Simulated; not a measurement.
# H_i (bond centre, by S) in MgSc2S4 (Fd-3m), charge −1

Wanted: the geometry of H_i (bond centre, by S) at charge −1 in MgSc2S4 (Fd-3m), and the states that it brings. We take a cell of 56 host atoms with 1 H put in.

Main program and level: unnamed code; plane-wave PAW DFT, PBEsol; relaxation and single points of a defect supercell at fixed charge in a uniform background.

**1. The structure**

The cell holds 57 atoms: 8 Mg, 16 Sc, 32 S and 1 H. Cell: a = 10.581 Å, b = 10.581 Å, c = 10.581 Å, α = 90.0°, β = 90.0°, γ = 90.0°. It derives from MgSc2S4 (space group Fd-3m). Nearest the centre at fractional (0.316, 0.684, 0.684): H57 at 0.00 Å, Mg6 at 1.22 Å, S26 at 1.22 Å, S42 at 3.07 Å, S38 at 3.07 Å, S54 at 3.07 Å, Sc12 at 3.38 Å, Sc13 at 3.38 Å. The cell carries charge −1.

Screening for the image-charge correction: ε∞ = 6.61, ε0 = 15.67, computed on the host (DFPT, PBEsol).

The cell's shortest repeat is 10.6 Å.

**2. Relaxation, PBEsol**

Each atom starts 0.05 Å or so off its site in a random direction: a symmetric start keeps its symmetry, and would miss off-centre moves and Jahn–Teller distortions. Forces are taken at one point at (¼, ¼, ¼). The cell holds 1 electron more than the neutral one, with a uniform background that keeps it neutral on the whole.

qm1.relax/input.yaml

```yaml
crystal:
  lattice:
    - [10.58071308, 0.0, 0.0]
    - [0.0, 10.58071308, 0.0]
    - [0.0, 0.0, 10.58071308]
  atoms:
    - { symbol: Mg, position: [0.0, 0.0, 0.0] }
    - { symbol: Mg, position: [0.0, 0.5, 0.5] }
    - { symbol: Mg, position: [0.5, 0.0, 0.5] }
    - { symbol: Mg, position: [0.5, 0.5, 0.0] }
    - { symbol: Mg, position: [0.25, 0.25, 0.25] }
    - { symbol: Mg, position: [0.25, 0.75, 0.75] }
    - { symbol: Mg, position: [0.75, 0.25, 0.75] }
    - { symbol: Mg, position: [0.75, 0.75, 0.25] }
    - { symbol: Sc, position: [0.125, 0.125, 0.625] }
    - { symbol: Sc, position: [0.125, 0.625, 0.125] }
    - { symbol: Sc, position: [0.625, 0.125, 0.125] }
    - { symbol: Sc, position: [0.625, 0.625, 0.625] }
    - { symbol: Sc, position: [0.375, 0.375, 0.625] }
    - { symbol: Sc, position: [0.375, 0.875, 0.125] }
    - { symbol: Sc, position: [0.875, 0.375, 0.125] }
    - { symbol: Sc, position: [0.875, 0.875, 0.625] }
    - { symbol: Sc, position: [0.375, 0.125, 0.875] }
    - { symbol: Sc, position: [0.375, 0.625, 0.375] }
    - { symbol: Sc, position: [0.875, 0.125, 0.375] }
    - { symbol: Sc, position: [0.875, 0.625, 0.875] }
    - { symbol: Sc, position: [0.125, 0.375, 0.875] }
    - { symbol: Sc, position: [0.125, 0.875, 0.375] }
    - { symbol: Sc, position: [0.625, 0.375, 0.375] }
    - { symbol: Sc, position: [0.625, 0.875, 0.875] }
    - { symbol: S, position: [0.38308278, 0.11691722, 0.11691722] }
    - { symbol: S, position: [0.38308278, 0.61691722, 0.61691722] }
    - { symbol: S, position: [0.88308278, 0.11691722, 0.61691722] }
    - { symbol: S, position: [0.88308278, 0.61691722, 0.11691722] }
    - { symbol: S, position: [0.36691722, 0.36691722, 0.86691722] }
    - { symbol: S, position: [0.36691722, 0.86691722, 0.36691722] }
    - { symbol: S, position: [0.86691722, 0.36691722, 0.36691722] }
    - { symbol: S, position: [0.86691722, 0.86691722, 0.86691722] }
    - { symbol: S, position: [0.36691722, 0.13308278, 0.63308278] }
    - { symbol: S, position: [0.36691722, 0.63308278, 0.13308278] }
    - { symbol: S, position: [0.86691722, 0.13308278, 0.13308278] }
    - { symbol: S, position: [0.86691722, 0.63308278, 0.63308278] }
    - { symbol: S, position: [0.11691722, 0.11691722, 0.38308278] }
    - { symbol: S, position: [0.11691722, 0.61691722, 0.88308278] }
    - { symbol: S, position: [0.61691722, 0.11691722, 0.88308278] }
    - { symbol: S, position: [0.61691722, 0.61691722, 0.38308278] }
    - { symbol: S, position: [0.38308278, 0.38308278, 0.38308278] }
    - { symbol: S, position: [0.38308278, 0.88308278, 0.88308278] }
    - { symbol: S, position: [0.88308278, 0.38308278, 0.88308278] }
    - { symbol: S, position: [0.88308278, 0.88308278, 0.38308278] }
    - { symbol: S, position: [0.13308278, 0.36691722, 0.63308278] }
    - { symbol: S, position: [0.13308278, 0.86691722, 0.13308278] }
    - { symbol: S, position: [0.63308278, 0.36691722, 0.13308278] }
    - { symbol: S, position: [0.63308278, 0.86691722, 0.63308278] }
    - { symbol: S, position: [0.13308278, 0.13308278, 0.86691722] }
    - { symbol: S, position: [0.13308278, 0.63308278, 0.36691722] }
    - { symbol: S, position: [0.63308278, 0.13308278, 0.36691722] }
    - { symbol: S, position: [0.63308278, 0.63308278, 0.86691722] }
    - { symbol: S, position: [0.11691722, 0.38308278, 0.11691722] }
    - { symbol: S, position: [0.11691722, 0.88308278, 0.61691722] }
    - { symbol: S, position: [0.61691722, 0.38308278, 0.61691722] }
    - { symbol: S, position: [0.61691722, 0.88308278, 0.11691722] }
  supercell: [1, 1, 1]
  defects:
    - { interstitial: { symbol: H, position: [0.316325, 0.683675, 0.683675] } }
total_charge: -1
basis:
  ecutwfc: 420
  xc_grid: 2
hamiltonian:
  xc: pbesol
kpoints:
  mp_grid: { grid: [1, 1, 1], shift: [0.25, 0.25, 0.25] }
scf:
  occupations: { method: fixed }
  max_iter: 60
output:
  forces: true
  charged_corrections: { epsilon: 6.61, static_epsilon: 15.67 }
relax:
  f_tol: 0.02
  max_steps: 80
  random_displacement: { amplitude: 0.05, seed: 3899 }
checkpoint:
  write: "../qm1.relax.run"
  compress: false
  write_wavefunctions: true
  write_every: 100000
```

The run is started by

```console
dft run input.yaml --threads 4 --pin off --max-ram 7536MiB --backend cpu --events-out ev --progress --plain --runs-dir out
```

Numbers of over 12 decimals in the logs are rounded to 6 here.

Output:

```text
[... repeated set-up lines and file paths are left out, and long positions are rounded to six places ...]
Engine: dft, aarch64-unknown-linux-gnu
Pseudopotentials: kind: paw
Pseudopotential: Mg, paw, valence charge 10, recommended cutoff 420 eV (normal), Mg.paw
Pseudopotential: Sc, paw, valence charge 11, recommended cutoff 420 eV (normal), Sc.paw
Pseudopotential: S, paw, valence charge 6, recommended cutoff 420 eV (normal), S.paw
Pseudopotential: H, paw, valence charge 1, recommended cutoff 420 eV (normal), H.paw
Functional definition: PBEsol
  exchange = pbesol_x
  correlation = pbesol_c
Crystal: 57 atoms, lattice volume = 1184.527 Å³
Basis set: ecut = 420 eV, 23031 PW (Γ), exchange–correlation on 144×144×144 points (8 copies of the dense FFT grid, shifted against one another)
Bands: 282, of which v1, the nominal top of the filled ones, is band 225 counted from 1 (224 counted from 0)
Symmetry: 1 space group operations
k-points: 1
Non-local potential: Mg, projectors of the file, l = 0: 3, l = 1: 2, l = 2: 1
Non-local potential: Sc, projectors of the file, l = 0: 3, l = 1: 2, l = 2: 3, l = 3: 1
Non-local potential: S, projectors of the file, l = 0: 2, l = 1: 2, l = 2: 2
Non-local potential: H, projectors of the file, l = 0: 2, l = 1: 1
PAW form: soft (Blöchl's): semilocal exchange-correlation on the pseudo side does not see the compensation charge
PAW frozen core: Mg, regenerated for the run's functional, and the local potential with it (the file was generated under x = pbe(κ = 0.804, μ = 0.219515), c = pbe(β = 0.066725))
PAW frozen core: Sc, regenerated for the run's functional, and the local potential with it (the file was generated under x = pbe(κ = 0.804, μ = 0.219515), c = pbe(β = 0.066725))
PAW frozen core: S, regenerated for the run's functional, and the local potential with it (the file was generated under x = pbe(κ = 0.804, μ = 0.219515), c = pbe(β = 0.066725))
PAW one-centre angular grid: Mg, 110 points (default); XC on 64 Gauss nodes
PAW one-centre angular grid: Sc, 590 points (default); XC on 64 Gauss nodes
PAW one-centre angular grid: S, 110 points (default); XC on 64 Gauss nodes
PAW one-centre angular grid: H, 110 points (default); XC on 64 Gauss nodes
Initial density: superposition of atomic densities (neutral atoms scaled as one to the charged cell's electrons: chi_scale 0, normalization atom), corrected by the library's trained network
Initial wavefunctions: pseudopotential atomic-orbital guess
Functional: x = pbesol(κ = 0.804, μ = 0.123457), c = pbesol(β = 0.046)
SCF iter   1: F=—  HF=-77499.648641 eV  |F-HF|=—  |Δ(HF+E_count)|=         —  Δρ=7.73e-3  dr2=1.20e0  ethr=1.77e-3  ⟨swp⟩=5.0  Hψ=802  notcnv=0  defer=54
preconditioner: auto → Resta (q_TF=auto, 2.322 Å⁻¹)  ε∞=6.1  [insulator: Δε(μ)=0.332 eV  Ē_g=7.709 eV  n_scr=250 (ndim 8)  ℏωp=17.3 eV  f_vac=0.022  ε∞_Penn≈6.1]
SCF iter   2: F=—  HF=-77499.418477 eV  |F-HF|=—  |Δ(HF+E_count)|=   2.30e-1  Δρ=3.72e-3  dr2=2.12e-1  ethr=2.66e-4  ⟨swp⟩=3.0  Hψ=503  notcnv=0  defer=54
SCF iter   3: F=—  HF=-77499.381450 eV  |F-HF|=—  |Δ(HF+E_count)|=   3.70e-2  Δρ=1.86e-3  dr2=7.33e-2  ethr=4.71e-5  ⟨swp⟩=3.0  Hψ=441  notcnv=0  defer=55
SCF iter   4: F=—  HF=-77499.372947 eV  |F-HF|=—  |Δ(HF+E_count)|=   8.50e-3  Δρ=5.50e-4  dr2=6.08e-3  ethr=1.63e-5  ⟨swp⟩=3.0  Hψ=331  notcnv=0  defer=55
SCF iter   5: F=—  HF=-77499.374170 eV  |F-HF|=—  |Δ(HF+E_count)|=   1.22e-3  Δρ=2.48e-4  dr2=1.49e-3  ethr=1.35e-6  ⟨swp⟩=2.0  Hψ=461  notcnv=0  defer=55
SCF iter   6: F=—  HF=-77499.374323 eV  |F-HF|=—  |Δ(HF+E_count)|=   1.54e-4  Δρ=9.76e-5  dr2=2.44e-4  ethr=3.31e-7  ⟨swp⟩=2.0  Hψ=436  notcnv=0  defer=55
SCF iter   7: F=—  HF=-77499.374377 eV  |F-HF|=—  |Δ(HF+E_count)|=   5.31e-5  Δρ=4.79e-5  dr2=4.75e-5  ethr=5.43e-8  ⟨swp⟩=2.0  Hψ=433  notcnv=0  defer=55
SCF iter   8: F=-77499.374407 eV  HF=-77499.374407 eV  |F-HF|=2.55e-7  |Δ(HF+E_count)|=   3.06e-5  Δρ=1.84e-5  dr2=7.95e-6  ethr=2.22e-9  ⟨swp⟩=5.0  Hψ=914  notcnv=0
SCF 1 converged in 8 iterations: F = -77499.374407 eV  dr2 = 7.95e-6
  greatest PAW one-centre occupation: 1.001 electrons in one spin orbital (limit 2), on the Mg atom at site 5 (counted from 0), in its partial waves of l = 1
relax step   1: F+E_penalty+E_count = -77499.37440740 eV  Δ(F+E_penalty+E_count) = +0.000e0 eV  max|allowed force component| = 7.529e0 eV/Å  Δτ_max = 0.0000 Å  (8 SCF iters, dr2 threshold 1.00e-5 eV, accepted)
[... the SCF cycles and remarks between the steps are left out from here to the last step ...]
relax step   2: F+E_penalty+E_count = -77501.37737419 eV  Δ(F+E_penalty+E_count) = -2.003e0 eV  max|allowed force component| = 4.341e0 eV/Å  Δτ_max = 0.1279 Å  (6 SCF iters, dr2 threshold 1.00e-4 eV, accepted)
relax step   3: F+E_penalty+E_count = -77502.65754812 eV  Δ(F+E_penalty+E_count) = -1.280e0 eV  max|allowed force component| = 1.540e0 eV/Å  Δτ_max = 0.1960 Å  (6 SCF iters, dr2 threshold 1.00e-4 eV, accepted)
relax step   4: F+E_penalty+E_count = -77503.02648994 eV  Δ(F+E_penalty+E_count) = -3.689e-1 eV  max|allowed force component| = 5.224e-1 eV/Å  Δτ_max = 0.1947 Å  (6 SCF iters, dr2 threshold 1.00e-4 eV, accepted)
relax step   5: F+E_penalty+E_count = -77503.15274640 eV  Δ(F+E_penalty+E_count) = -1.263e-1 eV  max|allowed force component| = 3.650e-1 eV/Å  Δτ_max = 0.2000 Å  (6 SCF iters, dr2 threshold 3.14e-5 eV, accepted)
relax step   6: F+E_penalty+E_count = -77503.25063730 eV  Δ(F+E_penalty+E_count) = -9.789e-2 eV  max|allowed force component| = 2.412e-1 eV/Å  Δτ_max = 0.1948 Å  (6 SCF iters, dr2 threshold 1.53e-5 eV, accepted)
relax step   7: F+E_penalty+E_count = -77503.33594483 eV  Δ(F+E_penalty+E_count) = -8.531e-2 eV  max|allowed force component| = 1.919e-1 eV/Å  Δτ_max = 0.1969 Å  (6 SCF iters, dr2 threshold 2.54e-5 eV, accepted)
relax step   8: F+E_penalty+E_count = -77503.41838915 eV  Δ(F+E_penalty+E_count) = -8.244e-2 eV  max|allowed force component| = 1.903e-1 eV/Å  Δτ_max = 0.1950 Å  (6 SCF iters, dr2 threshold 1.61e-5 eV, accepted)
relax step   9: F+E_penalty+E_count = -77503.49084231 eV  Δ(F+E_penalty+E_count) = -7.245e-2 eV  max|allowed force component| = 1.324e-1 eV/Å  Δτ_max = 0.1951 Å  (6 SCF iters, dr2 threshold 2.29e-5 eV, accepted)
relax step  10: F+E_penalty+E_count = -77503.51105833 eV  Δ(F+E_penalty+E_count) = -2.022e-2 eV  max|allowed force component| = 1.584e-1 eV/Å  Δτ_max = 0.2000 Å  (7 SCF iters, dr2 threshold 8.49e-6 eV, accepted)
relax step  11: F+E_penalty+E_count = -77503.52018129 eV  Δ(F+E_penalty+E_count) = -9.123e-3 eV  max|allowed force component| = 1.147e-1 eV/Å  Δτ_max = 0.0517 Å  (6 SCF iters, dr2 threshold 1.21e-5 eV, accepted)
relax step  12: F+E_penalty+E_count = -77503.52778765 eV  Δ(F+E_penalty+E_count) = -7.606e-3 eV  max|allowed force component| = 6.557e-2 eV/Å  Δτ_max = 0.0499 Å  (6 SCF iters, dr2 threshold 6.90e-6 eV, accepted)
relax step  13: F+E_penalty+E_count = -77503.52841402 eV  Δ(F+E_penalty+E_count) = -6.264e-4 eV  max|allowed force component| = 9.186e-3 eV/Å  Δτ_max = 0.0086 Å  (5 SCF iters, dr2 threshold 1.41e-6 eV, accepted)
iter 1 solved again at ethr=2.11e-10 eV; its pass at ethr=3.10e-3 eV (dr2=9.51e-7 eV) is discarded
SCF iter   1: F=—  HF=-77503.528873 eV  |F-HF|=—  |Δ(HF+E_count)|=         —  Δρ=6.07e-6  dr2=9.52e-7  ethr=2.11e-10  ⟨swp⟩=1.0  Hψ=681  notcnv=0  defer=52
SCF iter   2: F=—  HF=-77503.528414 eV  |F-HF|=—  |Δ(HF+E_count)|=   4.58e-4  Δρ=3.16e-6  dr2=2.68e-7  ethr=2.11e-10  ⟨swp⟩=2.0  Hψ=455  notcnv=0  defer=52
SCF iter   3: F=—  HF=-77503.528414 eV  |F-HF|=—  |Δ(HF+E_count)|=   3.05e-8  Δρ=2.04e-6  dr2=1.10e-7  ethr=2.22e-11  ⟨swp⟩=4.0  Hψ=713  notcnv=0
SCF iter   4: F=-77503.528414 eV  HF=-77503.528414 eV  |F-HF|=2.44e-8  |Δ(HF+E_count)|=   4.46e-8  Δρ=1.16e-6  dr2=3.34e-8  ethr=2.22e-11  ⟨swp⟩=4.0  Hψ=713  notcnv=0
SCF 14 converged in 4 iterations: F = -77503.528414 eV  dr2 = 3.34e-8
relax step  14: F+E_penalty+E_count = -77503.52841447 eV  Δ(F+E_penalty+E_count) = -4.545e-7 eV  max|allowed force component| = 9.182e-3 eV/Å  Δτ_max = 0.0000 Å  (4 SCF iters, accepted)
NSCF: frozen V_eff on 1 k-points
the band table was solved once a step of the walk had ended and its energy, with any forces and stress, was formed, with the checks that follow a solve (1195 applications of the Hamiltonian). They found nothing against the state; [...]
SCF converged after 4 iterations
Free energy (F): -77503.528414 eV
Harris-Foulkes:  -77503.528414 eV  (|F-HF|=2.44e-8)
Internal energy: -77503.528414 eV  (E = F + TS)
E sigma→0 (E₀):  -77503.528414 eV
Fermi energy:    7.776556 eV
--- Per-component energies (eV) ---
  E_band       = -5794.293979
  E_kinetic    = 8270.128070
  E_local      = -33589.328700  (includes V_loc(G=0)·N_el)
  E_nonlocal   = 2983.653241
  E_hartree    = 11986.496996
  E_xc         = -5015.464617
  E_vxc        = -5224.546586  (∫ρ·V_xc dr)
  E_paw        = -35844.088909  (= ΣΔE_a)
  E_vpaw       = -2207.192923  (= ΣTr[D̂ρ^β])
  E_aug_tail   = -0.000911  (compensation charges beyond the density's cutoff)
  E_ewald      = -26299.441261
  E_core_change = 4.517676  (= ΣΔE_core)
  E_smearing   = -0.000000  (= −TS)
  E_closure    = 0.000000  (closes the sum)
  E_deformation_potential = -13.527391  (in the stress; not in F)
  Σ components = -77503.528414   (vs F -77503.528414, Δ=0.00e0)
--- Forces (eV/Å), atoms counted from 1 ---
  atom   1  Mg    -0.00518553     0.00411347     0.00493800
  atom   2  Mg    -0.00328483    -0.00053083    -0.00090455
  [... 3 atoms left out ...]
  atom   6  Mg    -0.00457349     0.00034016    -0.00068586
  [... 5 atoms left out ...]
  atom  12  Sc     0.00900188     0.00378355     0.00349648
  atom  13  Sc    -0.00541962    -0.00669423     0.00200790
  [... 4 atoms left out ...]
  atom  18  Sc    -0.00582273     0.00300159    -0.00393736
  [... 7 atoms left out ...]
  atom  26  S      0.00127566     0.00093569     0.00283773
  [... 11 atoms left out ...]
  atom  38  S     -0.00299111    -0.00187570     0.00312842
  [... 3 atoms left out ...]
  atom  42  S      0.00521581     0.00185468     0.00189114
  [... 2 atoms left out ...]
  atom  45  S      0.00124293     0.00106102     0.00221516
  [... 8 atoms left out ...]
  atom  54  S     -0.00362318     0.00346703    -0.00141284
  [... 2 atoms left out ...]
  atom  57  H      0.00559411    -0.00852235    -0.00918177
  max |Σ_I F_I| component: 1.07e-5 eV/Å
--- Charged-cell corrections in eV (Makov–Payne, q = -1.000 e, ε = 15.670) ---
  F (periodic)     = -77503.528414  (uncorrected; the corrections below are reported, never added to it)
  E_corr1          = +0.123209  (monopole, q²α_M/2εL)
  F Makov-Payne    = -77503.405205  (F + E_corr1; no measured alignment; for a localised charge, not one spread in a band: unchecked)
  no potential alignment in this run, which stands beside a crystal: run the host's input off dft write-host-input, and read the two finished runs by dft place-levels (neither reads a slab, a wire or a sheet, whose cell leaves a vacuum)
--- Band table (eV) ---
  k-point 0: bands = ["-68.9114", "-68.4527", "-68.3214", "-68.3213", [... 274 left out ...] "10.1638", "10.1693", "10.2089", "10.2099"]
--- Relaxed structure (14 steps of the walk, 14 accepted, 0 SCFs on fresh bases) ---
  F+E_penalty+E_count = -77503.52841447 eV   max|allowed force component| = 9.182e-3 eV/Å
  atoms:
    - { symbol: Mg, position: [-0.010283, 0.011428, 0.010968] }
    - { symbol: Mg, position: [0.004675, 0.498990, 0.498521] }
    [... 3 atoms left out ...]
    - { symbol: Mg, position: [0.156383, 0.843783, 0.843314] }
    [... 5 atoms left out ...]
    - { symbol: Sc, position: [0.631879, 0.626323, 0.625849] }
    - { symbol: Sc, position: [0.374287, 0.367488, 0.625295] }
    [... 4 atoms left out ...]
    - { symbol: Sc, position: [0.374291, 0.625755, 0.366965] }
    [... 7 atoms left out ...]
    - { symbol: S, position: [0.385644, 0.613338, 0.612823] }
    [... 11 atoms left out ...]
    - { symbol: S, position: [0.123536, 0.614031, 0.876207] }
    [... 3 atoms left out ...]
    - { symbol: S, position: [0.385984, 0.877033, 0.876567] }
    [... 2 atoms left out ...]
    - { symbol: S, position: [0.133135, 0.361999, 0.631962] }
    [... 8 atoms left out ...]
    - { symbol: S, position: [0.123551, 0.876670, 0.613542] }
    [... 2 atoms left out ...]
    - { symbol: H, position: [0.305751, 0.686188, 0.685779] }
```

The job ended after 3 min (4 threads of Arm Neoverse V1, shared host; peak memory 2 GiB; 11 min of CPU time).

The steps of the relaxation:

| step | energy less that of the first step (eV) | largest force component (eV/Å) |
| --- | --- | --- |
| 1 | 0.0000 | 7.5292 |
| 2 | -2.0030 | 4.3406 |
| 3 | -3.2831 | 1.5395 |
| 4 | -3.6521 | 0.5224 |
| 5 | -3.7783 | 0.3650 |
| 6 | -3.8762 | 0.2412 |
| 7 | -3.9615 | 0.1919 |
| 8 | -4.0440 | 0.1903 |
| 9 | -4.1164 | 0.1324 |
| 10 | -4.1367 | 0.1584 |
| 11 | -4.1458 | 0.1147 |
| 12 | -4.1534 | 0.0656 |
| 13 | -4.1540 | 0.0092 |
| 14 | -4.1540 | 0.0092 |

The atoms that moved most (Å, from the sites as typed, ahead of the random displacement, the mean shift of all atoms taken out):

| atom | dx | dy | dz | length |
| --- | --- | --- | --- | --- |
| Mg6 | -0.992 | 0.990 | 0.990 | 1.716 |
| Mg1 | -0.110 | 0.119 | 0.119 | 0.201 |
| S32 | 0.190 | -0.018 | -0.018 | 0.192 |
| S49 | 0.022 | -0.170 | -0.017 | 0.172 |
| S46 | 0.022 | -0.017 | -0.170 | 0.172 |
| H57 | -0.113 | 0.024 | 0.025 | 0.118 |
| S54 | 0.069 | -0.070 | -0.033 | 0.104 |
| S38 | 0.069 | -0.033 | -0.070 | 0.104 |

The largest force component ends at 0.0092 eV/Å, within the tolerance of 0.02 eV/Å. The energy fell by 4.15 eV, counted from the randomly displaced start.

Neighbours of H57 at the end:

| atom | distance (Å) |
| --- | --- |
| S26 | 1.380 |
| Mg6 | 2.838 |
| S38 | 2.891 |
| S54 | 2.892 |
| S42 | 2.979 |
| Sc13 | 3.508 |
| Sc18 | 3.509 |
| Sc12 | 3.565 |

(Continued in part 2 of 2.)

[Logs are printed without paths, hosts, clocks, repeated set-up lines and the standing remarks that a program may print on its own settings, such as how far it seeks lower states.]

[Hosts, paths, dates, database ids (printed as entryN), source tags and the programs' standing remarks are cut or masked in the printed files.]

[A defect's name tells the site on which it was built; relaxed atoms can leave that site.]

[For some hosts the program warned that the k-mesh of the response run may be too coarse for force constants and the static dielectric constant; such warnings are not shown here.]
